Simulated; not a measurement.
# Silver: the Debye temperature from elastic constants and the heat capacity at 100 K

## Problem

Silver serves as a thermal link in cryostats, and a cool-down estimate needs its heat capacity well below room temperature. A full phonon calculation supplies it, but three elastic constants cost much less. The Debye model turns them into a heat capacity by treating every vibration as a sound wave.

The crystal is face-centred cubic with one atom in the primitive cell. The elastic constants and the volume are computed values.

| quantity | symbol | value | unit | origin |
| --- | --- | --- | --- | --- |
| elastic constant C₁₁, ions relaxed, 0 K | $C_{11}$ | 112.6 | GPa | computed [1] |
| elastic constant C₁₂, ions relaxed, 0 K | $C_{12}$ | 80.31 | GPa | computed [1] |
| elastic constant C₄₄, ions relaxed, 0 K | $C_{44}$ | 44.62 | GPa | computed [1] |
| mean atomic mass | $\bar M$ | 107.87 | u | tabulated atomic mass (natural abundance) |
| volume an atom | $V_a$ | 17.854 | Å³ | computed [1] |
| temperature | $T$ | 100 | K | chosen condition |
| highest frequency of the computed spectrum | $\tilde\nu_{\max}$ | 157.3 | cm⁻¹ | computed [1] |
| geometric mean frequency of the computed spectrum | $\tilde\nu_{\log}$ | 96.60 | cm⁻¹ | computed [1] |

[1] Computed: unnamed code, DFT PBE, scalar-relativistic, plane waves, PAW; PAW set soft_1.

Constants: $u$ = 1.6605×10⁻²⁷ kg; $\hbar$ = 1.0546×10⁻³⁴ J s; $k_B$ = 1.3806×10⁻²³ J/K; $R$ = 8.3145 J/(mol K); $hc/k_B$ = 1.4388 K per cm⁻¹; $h$ = 6.6261×10⁻³⁴ J s.

1. Find the bulk modulus and the Voigt, Reuss and Hill shear moduli of a polycrystal with randomly oriented grains.
2. Obtain the sound velocities and the Debye temperature.
3. Calculate the lattice heat capacity at 100 K.
4. Compare it with the sum over the computed phonon spectrum, and find the causes of any difference.
5. Identify the input that limits the accuracy, and show how the results scale with it.

## Solution

### From a cubic grain to an isotropic solid

Under a uniform dilation with strain $\varepsilon$ along each axis, a cubic grain has the stress $(C_{11}+2C_{12})\varepsilon$ whatever its orientation. The relative volume change is $3\varepsilon$, so the Voigt and Reuss bulk moduli coincide:

$$K=\frac{C_{11}+2C_{12}}{3}=\frac{112.6+2\times80.31}{3}=91.07\ \text{GPa}$$

Shape-changing strains form a five-dimensional space. In a cubic crystal, two of them have the stiffness $C_{11}-C_{12}$ and three have $2C_{44}$; in an isotropic solid all five have $2G$. Averaging over all orientations leaves a multiple of the identity in this space and preserves the trace, so it gives the plain mean of the five values.

Voigt assumes equal strain in all grains, which averages the stiffnesses:

$$2G_V=\frac{2(C_{11}-C_{12})+3(2C_{44})}{5}$$

$$G_V=\frac{112.6-80.31+3\times44.62}{5}=33.23\ \text{GPa}$$

Reuss assumes equal stress, which averages their inverses:

$$\frac{1}{2G_R}=\frac15\left(\frac{2}{C_{11}-C_{12}}+\frac{3}{2C_{44}}\right)$$

$$G_R=\frac{5(C_{11}-C_{12})C_{44}}{4C_{44}+3(C_{11}-C_{12})}=\frac{5\times32.29\times44.62}{4\times44.62+3\times32.29}=26.16\ \text{GPa}$$

These are the upper and lower bounds on the shear modulus. Hill's approximation takes their mean:

$$G=\frac{33.23+26.16}{2}=29.70\ \text{GPa}$$

### Sound waves

The displacement $\mathbf u$ in an isotropic elastic solid obeys

$$\rho\,\ddot{\mathbf u}=\left(K+\tfrac13G\right)\nabla(\nabla\cdot\mathbf u)+G\nabla^2\mathbf u$$

For a plane wave with displacement along $\mathbf q$, this gives $\rho\omega^2=(K+\tfrac43G)q^2$. For each of the two transverse waves the first term vanishes, and $\rho\omega^2=Gq^2$. With $v=\omega/q$, the numbers are

$$\rho=\frac{\bar M}{V_a}=\frac{107.87\times1.6605\times10^{-27}\ \text{kg}}{17.854\times10^{-30}\ \text{m}^3}=10030\ \text{kg/m}^3$$

$$v_l=\sqrt{\frac{K+\frac43G}{\rho}}=\sqrt{\frac{130.7\times10^9\ \text{Pa}}{10030\ \text{kg/m}^3}}=3609\ \text{m/s}$$

$$v_t=\sqrt{\frac{G}{\rho}}=\sqrt{\frac{29.70\times10^9\ \text{Pa}}{10030\ \text{kg/m}^3}}=1721\ \text{m/s}$$

### Counting modes up to the cut-off

A volume $V$ holds $V/(2\pi)^3$ wave vectors per unit volume of $\mathbf q$-space. A shell contains $4\pi q^2dq$, so a branch with $\omega=vq$ has the mode density $V\omega^2/(2\pi^2v^3)$. The three branches together give

$$g(\omega)=\frac{V\omega^2}{2\pi^2}\left(\frac1{v_l^3}+\frac2{v_t^3}\right)=\frac{3V\omega^2}{2\pi^2v_m^3}$$

which defines the mean velocity:

$$v_m=\left[\frac13\left(\frac1{3609^3}+\frac2{1721^3}\right)\right]^{-1/3}\text{m/s}=1936\ \text{m/s}$$

Debye extends this low-frequency law to all $3N$ modes of $N$ atoms. The cut-off follows from

$$\int_0^{\omega_D}g(\omega)\,d\omega=\frac{V\omega_D^3}{2\pi^2v_m^3}=3N$$

With $V/N=V_a$, this gives $\omega_D=v_mq_D$ and $q_D=(6\pi^2/V_a)^{1/3}$. Since $k_B\Theta_D=\hbar\omega_D$,

$$\Theta_D=\frac{1.0546\times10^{-34}}{1.3806\times10^{-23}}\times1936\times\left(\frac{6\pi^2}{17.854\times10^{-30}}\right)^{1/3}\text{K}=220.5\ \text{K}$$

As a wavenumber, the cut-off is

$$\tilde\nu_D=\frac{220.5\ \text{K}}{1.4388\ \text{K per cm}^{-1}}=153.3\ \text{cm}^{-1}$$

### Heat capacity at 100 K

The thermal energy of the harmonic modes is

$$U=\int_0^{\omega_D}g(\omega)\frac{\hbar\omega}{e^{\hbar\omega/k_BT}-1}\,d\omega,\qquad g(\omega)=\frac{9N\omega^2}{\omega_D^3}$$

Differentiating with respect to $T$, substituting $t=\hbar\omega/k_BT$ and taking one mole of atoms gives

$$C_D=\frac{9R}{x_D^3}\,I,\qquad I=\int_0^{x_D}\frac{t^4e^t}{(e^t-1)^2}\,dt,\qquad x_D=\frac{\Theta_D}{T}=\frac{220.5}{100}=2.205$$

For small $x_D$ the integrand tends to $t^2$, so $I\to x_D^3/3$ and $C_D\to3R$, the classical limit. At 100 K the integral is evaluated by Simpson's rule with eight intervals of width 0.2756.

Integrand t⁴eᵗ/(eᵗ − 1)² at 9 even points from 0 to the upper limit (arithmetic):

| t | integrand | Simpson weight |
| --- | --- | --- |
| 0 | 0 | 1 |
| 0.2756 | 0.07549 | 4 |
| 0.5513 | 0.2963 | 2 |
| 0.8269 | 0.6461 | 4 |
| 1.103 | 1.100 | 2 |
| 1.378 | 1.625 | 4 |
| 1.654 | 2.188 | 2 |
| 1.929 | 2.755 | 4 |
| 2.205 | 3.292 | 1 |

Multiplying each integrand by its weight, adding, and multiplying the sum by one third of the interval width gives $I=2.836$. Hence

$$C_D=\frac{9\times8.3145\times2.836}{2.205^3}\ \text{J/(mol K)}=19.80\ \text{J/(mol K)}$$

### Where the missing heat capacity lies

The reference sums the heat capacities of the phonons computed by linear response, with the same functional and the same PAW set as the elastic constants.

The runs behind the computed values (settings):

| task | program | k mesh | q mesh or supercell | cutoff | occupations | volume an atom (Å³) | gap on the mesh (eV) |
| --- | --- | --- | --- | --- | --- | --- | --- |
| elastic | unnamed code | 22×22×22 | none | 420 eV | fermi-dirac 0.15 eV | 17.854 | none |
| phonons by linear response | unnamed code | 24×24×24 | 8×8×8 | 420 eV | methfessel-paxton 0.2 eV | 17.886 | none |

The phonon cell is larger by about 0.2 %. With a Grüneisen parameter of roughly 2, this lowers the frequencies by less than one per cent.

| quantity | this estimate | held against | unit | estimate less reference |
| --- | --- | --- | --- | --- |
| heat capacity at 100 K, against the sum over the computed phonon spectrum | 19.80 | 20.70 (a) | J/(mol K) | −0.90 (−4.3 %) |
| elastic Debye temperature, beside the one that reproduces the spectrum's mean square frequency (the high-temperature limit, a different moment) | 220.5 | 198.0 (a) | K | +22.5 (+11.4 %) |

(a) Full calculation, as in [1].

The Debye heat capacity is 4.3 % too low against the fuller calculation. The second row of the comparison explains why. Differentiating $C_D$ gives

$$\frac{d\ln C_D}{d\ln\Theta_D}=\frac{x_D f(x_D)}{I}-3\approx-0.44$$

where $f$ is the integrand. The Debye temperature matched to the mean square frequency is about 10 % below the elastic one. Such a reduction raises the heat capacity by between 4 and 5 %, which shows that the lower mean square frequency accounts for the miss.

Three causes share this difference in $\Theta_D$. Their shares are not separated here, so they cannot be ranked. One is a mismatch between the two calculations. In the phonon calculation the transverse sound waves are slower than the elastic constants imply, by several per cent, which is more than the slightly larger cell explains. The exact amount is uncertain, because these velocities are slopes of branches interpolated from the 8×8×8 mesh. The mismatch makes up a substantial part of the gap and is no fault of the Debye model.

Hill averaging also contributes. The true angular average of $v^{-3}$ favours the soft directions, so Hill's value is too high. Replacing $G$ by $G_R$ would lower the shear modulus by 12 % and $\Theta_D$ by about 6 %, but this overstates the effect: for cubic metals of similar anisotropy, the error of Hill's mean in $\Theta_D$ is usually only a few per cent.

The rest comes from the spectrum's shape. Transverse branches flatten towards the zone boundary, placing more modes at low frequency than extrapolated sound waves do. The Debye cut-off, 153.3 cm⁻¹, lies close to the highest computed frequency, 157.3 cm⁻¹, but this agreement at the top hides a difference below it. For a Debye spectrum,

$$\langle\ln\omega\rangle=\frac3{\omega_D^3}\int_0^{\omega_D}\omega^2\ln\omega\,d\omega=\ln\omega_D-\frac13$$

Its geometric mean is thus $e^{-1/3}\approx0.72$ of the cut-off, whereas the computed mean is only $96.60/153.3=0.630$ of it. The slower transverse sound and the flattened branches both lower this mean.

The elastic value of $\Theta_D$ belongs to the limit $T\to0$, where only long waves are excited. At 100 K it still gives a heat capacity within about 5 % of the full phonon sum. That difference includes the mismatch between the two calculations, so it does not measure the error of the Debye model alone. On cooling to a few tens of kelvin, the flattened branches still matter while the sensitivity to $\Theta_D$ grows towards $-3$, so the model becomes less reliable there. At a few kelvin only long waves are excited and the Debye form holds again for the lattice, but the conduction electrons add a heat capacity of their own.

### The limiting input

The shear modulus limits the accuracy. The longitudinal wave supplies only about 5 % of the sum that fixes $v_m$, so the bulk modulus matters little. If all elastic constants change by a common factor, the formulas above give

$$\Theta_D\propto G^{1/2}V_a^{1/6}\bar M^{-1/2}$$

This functional tends to make the moduli too low. A shortfall of 10 %, for example, would lower $\Theta_D$ by about 5 % and raise the heat capacity at 100 K by about 2 %. This error opposes the part of the deficit that belongs to the Debye model itself, so a comparison with measurement would make the model look better than it is.

The difference $C_{11}-C_{12}$ needs particular care. An error of 3 % in $C_{11}$ alone changes this difference by about 10 %, $G$ by 4 %, $\Theta_D$ by 2 % and the heat capacity by about 1 %.

Wall times in the study that this comes from, which may hold more runs than are used here (PBE, Ag, 1 atom, cutoff 420 eV), on shared hosts:

| run | k-mesh | q-mesh | dense mesh | hardware | runs | wall time |
| --- | --- | --- | --- | --- | --- | --- |
| cell relaxation | 12×12×12 | – | – | 1 × NVIDIA GB200 (shared by up to 2 runs) with 16 threads of Arm Neoverse V2 | 1 | 2.3 s |
| DFPT phonons and electron-phonon coupling | 24×24×24 | 8×8×8 | 40×40×40 | 1 × NVIDIA GB200 (shared by up to 2 runs) with 16 threads of Arm Neoverse V2 | 1 | 2.6 min |
| cell relaxation | 22×22×22 | – | – | 4 threads of Intel Xeon at 2.50GHz (Skylake/Cascade Lake) | 2 | 12 to 13 s each |
| elastic constants | 22×22×22 | – | – | 4 threads of Intel Xeon at 2.50GHz (Skylake/Cascade Lake) | 1 | 81 s |

[Starting structures of one or more of these runs were taken from the Crystallography Open Database.]
